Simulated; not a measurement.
MoSeO sheet (P3m1):

```
CELL_PARAMETERS angstrom
3.06716 0.00000 0.00000
-1.53358 2.65624 0.00000
0.00000 0.00000 29.61914
ATOMIC_POSITIONS crystal
Mo 0.00000 0.00000 0.33252
Se 0.66667 0.33333 0.27276
O 0.66667 0.33333 0.37003
```

Problem. How large are the leading components of χ(2) far below the gap, by density functional theory with PBE, without spin-orbit coupling?

Solution. By program:

```tsv
component	unnamed code, PBE, with local fields (nm·pm/V)
xxy	0.7
xxz	8.5
yyy	0.7
yyz	8.5
zzz	0.4
```

Sizes are given without sign. The space group P3m1 has no centre of inversion. A semilocal gap that is too small makes χ(2) too large.

Note: cells built here by substitution need not match a known phase.

Run times and hardware (PBE, MoSeO, 3 atoms, k-mesh 10×10×1, cutoff 420 eV), all on 4 threads of Intel Xeon Platinum 8259CL at 2.50GHz (Skylake/Cascade Lake), shared host:

| run | wall time |
| --- | --- |
| cell relaxation | 27 s |
| SCF and bands | 8.1 s |
| dielectric response | 8.5 min |

[Logs are printed without paths, hosts, clocks, repeated set-up lines and the standing remarks that a program may print on its own settings, such as how far it seeks lower states.]
